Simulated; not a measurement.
# The GaAs/GaP superlattice along [001]: levels across the interface

How do the two sides of the GaAs/GaP superlattice along [001] line up?

Method: DFT, PBE, plane-wave PAW, default files, scalar-relativistic.

### Step 1. Set-up

The cell holds 16 atoms: 8 Ga, 4 As and 4 P. Cell: a = 3.854 Å, b = 3.854 Å, c = 22.655 Å, α = 90.0°, β = 90.0°, γ = 90.0°. It derives from GaAs and GaP. How the cell was made: superlattice; lower half GaAs; upper half GaP; 8 atomic planes a side; in-plane lattice 5.4505 Å as the cubic edge. The structure's axis is c.

### Step 2. Relaxation

Atoms near a foreign or missing neighbour move off the ideal sites, so they are relaxed first.

input.yaml reads:

```yaml
crystal:
  lattice:
    - [3.8540855109, 0.0, 0.0]
    - [0.0, 3.8540855109, 0.0]
    - [0.0, 0.0, 22.65544]
  atoms:
    - { symbol: Ga, position: [0.0, 0.0, 0.0] }
    - { symbol: As, position: [0.5, 0.0, 0.0648544014] }
    - { symbol: Ga, position: [0.5, 0.5, 0.1297088028] }
    - { symbol: As, position: [0.0, 0.5, 0.1945632042] }
    - { symbol: Ga, position: [0.0, 0.0, 0.2594176057] }
    - { symbol: As, position: [0.5, 0.0, 0.3242720071] }
    - { symbol: Ga, position: [0.5, 0.5, 0.3891264085] }
    - { symbol: As, position: [0.0, 0.5, 0.4539808099] }
    - { symbol: Ga, position: [0.0, 0.0, 0.5188352113] }
    - { symbol: P, position: [0.5, 0.0, 0.5789808099] }
    - { symbol: Ga, position: [0.5, 0.5, 0.6391264085] }
    - { symbol: P, position: [0.0, 0.5, 0.6992720071] }
    - { symbol: Ga, position: [0.0, 0.0, 0.7594176057] }
    - { symbol: P, position: [0.5, 0.0, 0.8195632042] }
    - { symbol: Ga, position: [0.5, 0.5, 0.8797088028] }
    - { symbol: P, position: [0.0, 0.5, 0.9398544014] }
kpoints:
  mp_grid: { grid: [6, 6, 1] }
scf:
  occupations: { method: fermi_dirac, width: 0.02 }
  n_extra_bands: 16
hamiltonian:
  xc: pbe
  pseudopotentials: { kind: paw }
output:
  forces: true
relax:
  f_tol: 0.03
  max_steps: 40
  cell: { fix: [a, b, angles] }
```

Command:

```bash
$ dft run input.yaml --threads 4 --pin off --max-ram 12288MiB --backend cpu --events-out ev --progress --plain --runs-dir out
```

Numbers of over 12 decimals in the logs are rounded to 6 here.

Output:

```text
scf.n_extra_bands = 16 over 92 filled bands (N_el = 184.0): the run solves 108 bands
Engine: dft, aarch64-unknown-linux-gnu
Pseudopotentials: kind: paw
Pseudopotential: Ga, paw, valence charge 13, recommended cutoff 420 eV (normal), Ga.paw
Pseudopotential: As, paw, valence charge 15, recommended cutoff 420 eV (normal), As.paw
Pseudopotential: P, paw, valence charge 5, recommended cutoff 420 eV (normal), P.paw
Functional definition: PBE
  parameter kappa = 0.804
  parameter beta = 0.066725
  exchange = pbe_x(kappa = kappa, mu = beta*pi^2/3)
  correlation = pbe_c(beta = beta)
Crystal: 16 atoms, lattice volume = 336.523 Å³
Basis set: ecut = 420 eV, 6643 PW (Γ), exchange–correlation on 54×54×320 points (8 copies of the dense FFT grid, shifted against one another)
Bands: 108, of which v1, the nominal top of the filled ones, is band 92 counted from 1 (91 counted from 0)
Symmetry: 8 space group operations
Space group: P-4m2 (ITA 115), of the structure as read, at distance tolerance 7.0e-5 Å
k-points: 10 of 36
Non-local potential: Ga, projectors of the file, l = 0: 2, l = 1: 2, l = 2: 3, l = 3: 1
Non-local potential: As, projectors of the file, l = 0: 2, l = 1: 2, l = 2: 3, l = 3: 1
Non-local potential: P, projectors of the file, l = 0: 2, l = 1: 2, l = 2: 2
PAW form: soft (Blöchl's): semilocal exchange-correlation on the pseudo side does not see the compensation charge
PAW one-centre angular grid: Ga, 590 points (default); XC on 64 Gauss nodes
PAW one-centre angular grid: As, 590 points (default); XC on 64 Gauss nodes
PAW one-centre angular grid: P, 110 points (default); XC on 64 Gauss nodes
Initial density: superposition of atomic densities (neutral atoms: chi_scale 0, normalization atom), corrected by the library's trained network
Initial wavefunctions: pseudopotential atomic-orbital guess
Functional: x = pbe(κ = 0.804, μ = 0.219515), c = pbe(β = 0.066725)
SCF iter   1: F=—  HF=-52717.184547 eV  |F-HF|=—  |Δ(HF+E_count)|=         —  Δρ=1.44e-3  dr2=2.40e-2  ethr=1.77e-3  ⟨swp⟩=7.2  Hψ=4133  notcnv=0  defer=4
preconditioner: auto → Resta (q_TF=auto, 2.467 Å⁻¹)  ε∞=4.0  [insulator: Δε(μ)=1.083 eV  Ē_g=13.935 eV  σ=0.020 eV  W_gap=1.00  n_scr=96 (ndim 8)  ℏωp=24.3 eV  f_vac=0.037  D(μ)=0.00/eV (n_scr^D=0)  ε∞_Penn≈4.0]
SCF iter   2: F=—  HF=-52717.168627 eV  |F-HF|=—  |Δ(HF+E_count)|=   1.59e-2  Δρ=1.04e-3  dr2=6.28e-3  ethr=1.30e-5  ⟨swp⟩=2.3  Hψ=2050  notcnv=0  defer=90
SCF iter   3: F=—  HF=-52717.167631 eV  |F-HF|=—  |Δ(HF+E_count)|=   9.96e-4  Δρ=5.05e-4  dr2=1.32e-3  ethr=3.41e-6  ⟨swp⟩=2.0  Hψ=1778  notcnv=0  defer=90
SCF iter   4: F=—  HF=-52717.167830 eV  |F-HF|=—  |Δ(HF+E_count)|=   2.00e-4  Δρ=1.53e-4  dr2=1.77e-4  ethr=7.19e-7  ⟨swp⟩=2.0  Hψ=1310  notcnv=0  defer=90
SCF iter   5: F=—  HF=-52717.167907 eV  |F-HF|=—  |Δ(HF+E_count)|=   7.70e-5  Δρ=6.41e-5  dr2=1.46e-5  ethr=9.60e-8  ⟨swp⟩=2.8  Hψ=1891  notcnv=0  defer=90
SCF iter   6: F=—  HF=-52717.167746 eV  |F-HF|=—  |Δ(HF+E_count)|=   1.61e-4  Δρ=3.13e-5  dr2=4.81e-6  ethr=7.92e-9  ⟨swp⟩=2.2  Hψ=1935  notcnv=0  defer=90
SCF iter   7: F=—  HF=-52717.167746 eV  |F-HF|=—  |Δ(HF+E_count)|=   4.22e-7  Δρ=8.04e-6  dr2=1.78e-7  ethr=2.61e-9  ⟨swp⟩=2.2  Hψ=1912  notcnv=0  defer=90
SCF iter   8: F=-52717.167746 eV  HF=-52717.167746 eV  |F-HF|=5.45e-8  |Δ(HF+E_count)|=   2.85e-8  Δρ=3.10e-6  dr2=2.46e-8  ethr=5.43e-11  ⟨swp⟩=4.9  Hψ=3913  notcnv=0
SCF 1 converged in 8 iterations: F = -52717.167746 eV  dr2 = 2.46e-8
  greatest PAW one-centre occupation: 0.999 electrons in one spin orbital (limit 2), on the As atom at site 5 (counted from 0), in its partial waves of l = 2
relax step   1: F+E_penalty+E_count = -52717.16774614 eV  Δ(F+E_penalty+E_count) = +0.000e0 eV  max|allowed force component| = 1.885e-2 eV/Å  Δτ_max = 0.0000 Å  P = +4.308 GPa  Ω = 336.523 Å³  fix = [a, b, alpha, beta, gamma]  reactions: a +5.272, b +5.272 GPa  (8 SCF iters, dr2 threshold 1.00e-7 eV, accepted)
Crystal: 16 atoms, lattice volume = 342.216 Å³
Basis set: ecut = 420 eV, 6757 PW (Γ), exchange–correlation on 54×54×320 points (8 copies of the dense FFT grid, shifted against one another)
Initial density: handed on by an earlier stage of this run
Initial wavefunctions: those handed on with the density
iter 1 solved again at ethr=5.61e-6 eV; its pass at ethr=3.10e-3 eV (dr2=1.03e-2 eV) is discarded
SCF iter   1: F=—  HF=-52717.210419 eV  |F-HF|=—  |Δ(HF+E_count)|=         —  Δρ=1.07e-3  dr2=1.04e-2  ethr=5.61e-6  ⟨swp⟩=3.9  Hψ=4959  notcnv=0  defer=1
preconditioner: auto → Resta (q_TF=auto, 2.460 Å⁻¹)  ε∞=4.0  [insulator: Δε(μ)=0.897 eV  Ē_g=13.856 eV  σ=0.020 eV  W_gap=1.00  n_scr=98 (ndim 8)  ℏωp=24.1 eV  f_vac=0.038  D(μ)=0.00/eV (n_scr^D=0)  ε∞_Penn≈4.0]
SCF iter   2: F=—  HF=-52717.209647 eV  |F-HF|=—  |Δ(HF+E_count)|=   7.73e-4  Δρ=6.47e-4  dr2=2.16e-3  ethr=5.61e-6  ⟨swp⟩=4.0  Hψ=1542  notcnv=0  defer=3
SCF iter   3: F=—  HF=-52717.209630 eV  |F-HF|=—  |Δ(HF+E_count)|=   1.68e-5  Δρ=3.62e-4  dr2=6.79e-4  ethr=1.18e-6  ⟨swp⟩=2.0  Hψ=1146  notcnv=0  defer=3
SCF iter   4: F=—  HF=-52717.209536 eV  |F-HF|=—  |Δ(HF+E_count)|=   9.42e-5  Δρ=6.93e-5  dr2=2.35e-5  ethr=3.69e-7  ⟨swp⟩=2.1  Hψ=1362  notcnv=0  defer=3
SCF iter   5: F=—  HF=-52717.209549 eV  |F-HF|=—  |Δ(HF+E_count)|=   1.36e-5  Δρ=3.91e-5  dr2=4.81e-6  ethr=1.28e-8  ⟨swp⟩=2.4  Hψ=2000  notcnv=0  defer=3
SCF iter   6: F=-52717.209555 eV  HF=-52717.209553 eV  |F-HF|=1.16e-6  |Δ(HF+E_count)|=   4.08e-6  Δρ=1.52e-5  dr2=8.09e-7  ethr=8.70e-10  ⟨swp⟩=5.0  Hψ=3994  notcnv=0
SCF 2 converged in 6 iterations: F = -52717.209555 eV  dr2 = 8.09e-7
  greatest PAW one-centre occupation: 0.999 electrons in one spin orbital (limit 2), on the As atom at site 3 (counted from 0), in its partial waves of l = 2
relax step   2: F+E_penalty+E_count = -52717.20955453 eV  Δ(F+E_penalty+E_count) = -4.181e-2 eV  max|allowed force component| = 2.416e-2 eV/Å  Δτ_max = 0.0022 Å  P = +2.861 GPa  Ω = 342.216 Å³  energy of the carried Pulay correction = -1.375e-3 eV  fix = [a, b, alpha, beta, gamma]  reactions: a +4.257, b +4.257 GPa  (6 SCF iters, dr2 threshold 1.60e-6 eV, accepted)
Crystal: 16 atoms, lattice volume = 342.391 Å³
iter 1 solved again at ethr=1.52e-7 eV; its pass at ethr=3.10e-3 eV (dr2=2.80e-4 eV) is discarded
SCF iter   1: F=—  HF=-52717.209913 eV  |F-HF|=—  |Δ(HF+E_count)|=         —  Δρ=4.57e-4  dr2=2.95e-4  ethr=1.52e-7  ⟨swp⟩=4.3  Hψ=4631  notcnv=0  defer=1
preconditioner: auto → Resta (q_TF=auto, 2.460 Å⁻¹)  ε∞=4.0  [insulator: Δε(μ)=0.879 eV  Ē_g=13.853 eV  σ=0.020 eV  W_gap=1.00  n_scr=98 (ndim 8)  ℏωp=24.1 eV  f_vac=0.034  D(μ)=0.00/eV (n_scr^D=0)  ε∞_Penn≈4.0]
SCF iter   2: F=—  HF=-52717.209892 eV  |F-HF|=—  |Δ(HF+E_count)|=   2.15e-5  Δρ=2.34e-4  dr2=8.03e-5  ethr=1.52e-7  ⟨swp⟩=1.5  Hψ=1114  notcnv=0
SCF iter   3: F=—  HF=-52717.209888 eV  |F-HF|=—  |Δ(HF+E_count)|=   3.52e-6  Δρ=5.59e-5  dr2=3.79e-5  ethr=4.37e-8  ⟨swp⟩=2.1  Hψ=1626  notcnv=0
SCF iter   4: F=—  HF=-52717.209888 eV  |F-HF|=—  |Δ(HF+E_count)|=   4.99e-7  Δρ=1.47e-5  dr2=1.56e-6  ethr=2.06e-8  ⟨swp⟩=2.0  Hψ=1157  notcnv=0
SCF iter   5: F=—  HF=-52717.209709 eV  |F-HF|=—  |Δ(HF+E_count)|=   1.79e-4  Δρ=5.39e-6  dr2=2.75e-7  ethr=8.50e-10  ⟨swp⟩=3.0  Hψ=1872  notcnv=0
SCF iter   6: F=—  HF=-52717.209709 eV  |F-HF|=—  |Δ(HF+E_count)|=   3.04e-8  Δρ=2.15e-6  dr2=1.63e-8  ethr=1.49e-10  ⟨swp⟩=2.0  Hψ=1800  notcnv=0
SCF iter   7: F=-52717.209709 eV  HF=-52717.209709 eV  |F-HF|=8.80e-9  |Δ(HF+E_count)|=   2.03e-8  Δρ=1.28e-6  dr2=5.75e-9  ethr=6.41e-12  ⟨swp⟩=4.9  Hψ=3959  notcnv=0
SCF 3 converged in 7 iterations: F = -52717.209709 eV  dr2 = 5.75e-9
relax step   3: F+E_penalty+E_count = -52717.20970897 eV  Δ(F+E_penalty+E_count) = -1.544e-4 eV  max|allowed force component| = 1.272e-3 eV/Å  Δτ_max = 0.0064 Å  P = +2.818 GPa  Ω = 342.391 Å³  energy of the carried Pulay correction = -1.417e-3 eV  fix = [a, b, alpha, beta, gamma]  reactions: a +4.227, b +4.227 GPa  (7 SCF iters, dr2 threshold 1.18e-8 eV, accepted)
Initial wavefunctions: pseudopotential atomic-orbital guess (no wavefunctions were taken with the density)
iter 1 solved again at ethr=7.36e-7 eV; its pass at ethr=3.10e-3 eV (dr2=1.35e-3 eV) is discarded
SCF iter   1: F=—  HF=-52717.203736 eV  |F-HF|=—  |Δ(HF+E_count)|=         —  Δρ=3.23e-4  dr2=8.18e-6  ethr=7.36e-7  ⟨swp⟩=3.2  Hψ=6688  notcnv=0
preconditioner: auto → Resta (q_TF=auto, 2.460 Å⁻¹)  ε∞=4.0  [insulator: Δε(μ)=0.880 eV  Ē_g=13.854 eV  σ=0.020 eV  W_gap=1.00  n_scr=98 (ndim 8)  ℏωp=24.1 eV  f_vac=0.034  D(μ)=0.00/eV (n_scr^D=0)  ε∞_Penn≈4.0]
SCF iter   2: F=—  HF=-52717.209246 eV  |F-HF|=—  |Δ(HF+E_count)|=   5.51e-3  Δρ=1.64e-4  dr2=2.35e-6  ethr=4.44e-9  ⟨swp⟩=2.1  Hψ=1801  notcnv=0
SCF iter   3: F=—  HF=-52717.211108 eV  |F-HF|=—  |Δ(HF+E_count)|=   1.86e-3  Δρ=2.33e-5  dr2=1.53e-7  ethr=1.28e-9  ⟨swp⟩=2.0  Hψ=1794  notcnv=0
SCF iter   4: F=—  HF=-52717.211143 eV  |F-HF|=—  |Δ(HF+E_count)|=   3.59e-5  Δρ=1.97e-6  dr2=9.81e-9  ethr=8.29e-11  ⟨swp⟩=2.0  Hψ=1800  notcnv=0
SCF iter   5: F=—  HF=-52717.211144 eV  |F-HF|=—  |Δ(HF+E_count)|=   8.41e-8  Δρ=7.90e-7  dr2=3.30e-9  ethr=5.33e-12  ⟨swp⟩=2.1  Hψ=1700  notcnv=0
SCF iter   6: F=—  HF=-52717.211144 eV  |F-HF|=—  |Δ(HF+E_count)|=   8.22e-9  Δρ=3.93e-7  dr2=1.74e-9  ethr=1.79e-12  ⟨swp⟩=2.0  Hψ=1401  notcnv=0
SCF iter   7: F=—  HF=-52717.211144 eV  |F-HF|=—  |Δ(HF+E_count)|=   2.01e-9  Δρ=2.00e-7  dr2=1.65e-10  ethr=1.00e-12  ⟨swp⟩=2.0  Hψ=1330  notcnv=0
SCF iter   8: F=-52717.211144 eV  HF=-52717.211144 eV  |F-HF|=4.37e-11  |Δ(HF+E_count)|=   1.31e-9  Δρ=5.66e-8  dr2=1.33e-11  ethr=1.00e-12  ⟨swp⟩=4.0  Hψ=3336  notcnv=0
SCF 4 converged in 8 iterations: F = -52717.211144 eV  dr2 = 1.33e-11
relax step   4: F+E_penalty+E_count = -52717.21114360 eV  Δ(F+E_penalty+E_count) = -1.435e-3 eV  max|allowed force component| = 1.296e-3 eV/Å  Δτ_max = 0.0000 Å  P = +2.820 GPa  Ω = 342.391 Å³  fix = [a, b, alpha, beta, gamma]  reactions: a +4.227, b +4.227 GPa  stress off target by 5.12e-3 GPa on what of the cell is left free  SCF on the basis re-selected at this cell (its energy is not comparable with the rows above)  (8 SCF iters)
basis re-selected at this cell: Δ(F+E_penalty+E_count) = -1.435e-3 eV, ΔP = +0.001 GPa vs the last step (what re-selecting the basis moved, of the pressure what is left beyond the Pulay correction that the steps carried, after the strain that the cell walked since its last selection, with what the two solves' SCF thresholds leave and, on support functions, any second-order correction that the steps lacked; it is no m [...]
SCF converged after 8 iterations
Free energy (F): -52717.211144 eV
Harris-Foulkes:  -52717.211144 eV  (|F-HF|=4.37e-11)
Internal energy: -52717.211144 eV  (E = F + TS)
E sigma→0 (E₀):  -52717.211144 eV
Fermi energy:    8.339481 eV
--- Per-component energies (eV) ---
  E_band       = -1488.411860
  E_kinetic    = 1622.836438
  E_local      = -31256.084751  (includes V_loc(G=0)·N_el)
  E_nonlocal   = 852.213830
  E_hartree    = 15356.598779
  E_xc         = -1116.795343
  E_vxc        = -1025.863081  (∫ρ·V_xc dr)
  E_paw        = -25530.876388  (= ΣΔE_a)
  E_vpaw       = -2394.711070  (= ΣTr[D̂ρ^β])
  E_aug_tail   = -0.000913  (compensation charges beyond the density's cutoff)
  E_ewald      = -12645.102796
  E_smearing   = -0.000000  (= −TS)
  E_closure    = -0.000000  (closes the sum)
  Σ components = -52717.211144   (vs F -52717.211144, Δ=0.00e0)
--- Forces (eV/Å), atoms counted from 1 ---
  atom   1  Ga     0.00000000    -0.00000000    -0.00018347
  atom   2  As    -0.00000000     0.00000000    -0.00129575
  atom   3  Ga     0.00000000    -0.00000000     0.00046194
  atom   4  As    -0.00000000     0.00000000     0.00028193
  atom   5  Ga     0.00000000    -0.00000000     0.00000000
  atom   6  As    -0.00000000     0.00000000    -0.00028193
  atom   7  Ga     0.00000000    -0.00000000    -0.00046194
  atom   8  As    -0.00000000     0.00000000     0.00129575
  atom   9  Ga     0.00000000    -0.00000000     0.00018347
  atom  10  P     -0.00000000     0.00000000     0.00114969
  atom  11  Ga     0.00000000    -0.00000000    -0.00000678
  atom  12  P     -0.00000000     0.00000000    -0.00037961
  atom  13  Ga     0.00000000    -0.00000000     0.00000000
  atom  14  P     -0.00000000     0.00000000     0.00037961
  atom  15  Ga     0.00000000    -0.00000000     0.00000678
  atom  16  P     -0.00000000     0.00000000    -0.00114969
  max |Σ_I F_I| component: 1.11e-16 eV/Å
--- Stress (GPa, compression-positive) ---
        4.227049       0.000000      -0.000000
        0.000000       4.227049       0.000000
       -0.000000       0.000000       0.005118
  P = ⅓ Tr σ = 2.8197 GPa (28.197 kbar)
--- Relaxed structure (3 steps of the walk, 3 accepted, 1 SCFs on fresh bases) ---
  F+E_penalty+E_count = -52717.21114360 eV   max|allowed force component| = 1.296e-3 eV/Å   (the final SCF, on the basis selected at the relaxed cell)
  cell:  # Å, volume = 342.3914 Å³
    - [3.8540855109, 0.0, 0]
    - [0.0, 3.8540855109, 0.0]
    - [0, 0.0, 23.050492]
  atoms:
    - { symbol: Ga, position: [0, 0.0, 0.000184779] }
    - { symbol: As, position: [0.5, 0.0, 0.065030] }
    - { symbol: Ga, position: [0.5, 0.5, 0.129758] }
    - { symbol: As, position: [0, 0.5, 0.194585] }
    - { symbol: Ga, position: [0, 0.0, 0.259418] }
    - { symbol: As, position: [0.5, 0.0, 0.324250] }
    - { symbol: Ga, position: [0.5, 0.5, 0.389077] }
    - { symbol: As, position: [0, 0.5, 0.453805] }
    - { symbol: Ga, position: [0, 0.0, 0.518650] }
    - { symbol: P, position: [0.5, 0.0, 0.578802] }
    - { symbol: Ga, position: [0.5, 0.5, 0.639065] }
    - { symbol: P, position: [0, 0.5, 0.699243] }
    - { symbol: Ga, position: [0, 0.0, 0.759418] }
    - { symbol: P, position: [0.5, 0.0, 0.819592] }
    - { symbol: Ga, position: [0.5, 0.5, 0.879770] }
    - { symbol: P, position: [0, 0.5, 0.940033] }
```

Run time: 39 s. Hardware: 4 threads of Arm Neoverse V1, shared host; peak memory 1.1 GiB.

The steps of the relaxation:

```csv
step,energy less that of the first step (eV),largest force component (eV/Å),pressure (GPa),volume (Å³)
1,0.0000,0.0188,4.31,336.52
2,-0.0418,0.0242,2.86,342.22
3,-0.0420,0.0013,2.82,342.39
4*,-0.0434,0.0013,2.82,342.39
```

Relaxation steps marked * repeat the geometry before them on a plane-wave basis chosen anew for their cell, so energy and pressure can jump there.

The run keeps the 8 symmetry operations that it works with, so distortions that break them were not tested.

```
     cell as run  before   after  change
           a (Å)   3.854   3.854  +0.0 %
           b (Å)   3.854   3.854  +0.0 %
           c (Å)  22.655  23.050  +1.7 %
volume (Å³/atom)   21.03   21.40  +1.7 %
```

This step gave:

```
free energy         : -52717.2111 eV
Fermi energy        : 8.339 eV
gap by band count   : 0.8794 eV
symmetry operations : 8
pressure            : 2.820 GPa
```

The relaxation ends with a largest force component of 0.0013 eV/Å.

[end of part 1 of 5]

[Logs are printed without paths, hosts, clocks, repeated set-up lines and the standing remarks that a program may print on its own settings, such as how far it seeks lower states.]

[Hosts, paths, dates, database ids (printed as entryN), source tags and the programs' standing remarks are cut or masked in the printed files.]

[Maps of the electrostatic potential energy from the program leave out the sawtooth potential of an applied field or a dipole correction, so their vacuum need not be flat; work functions include it.]
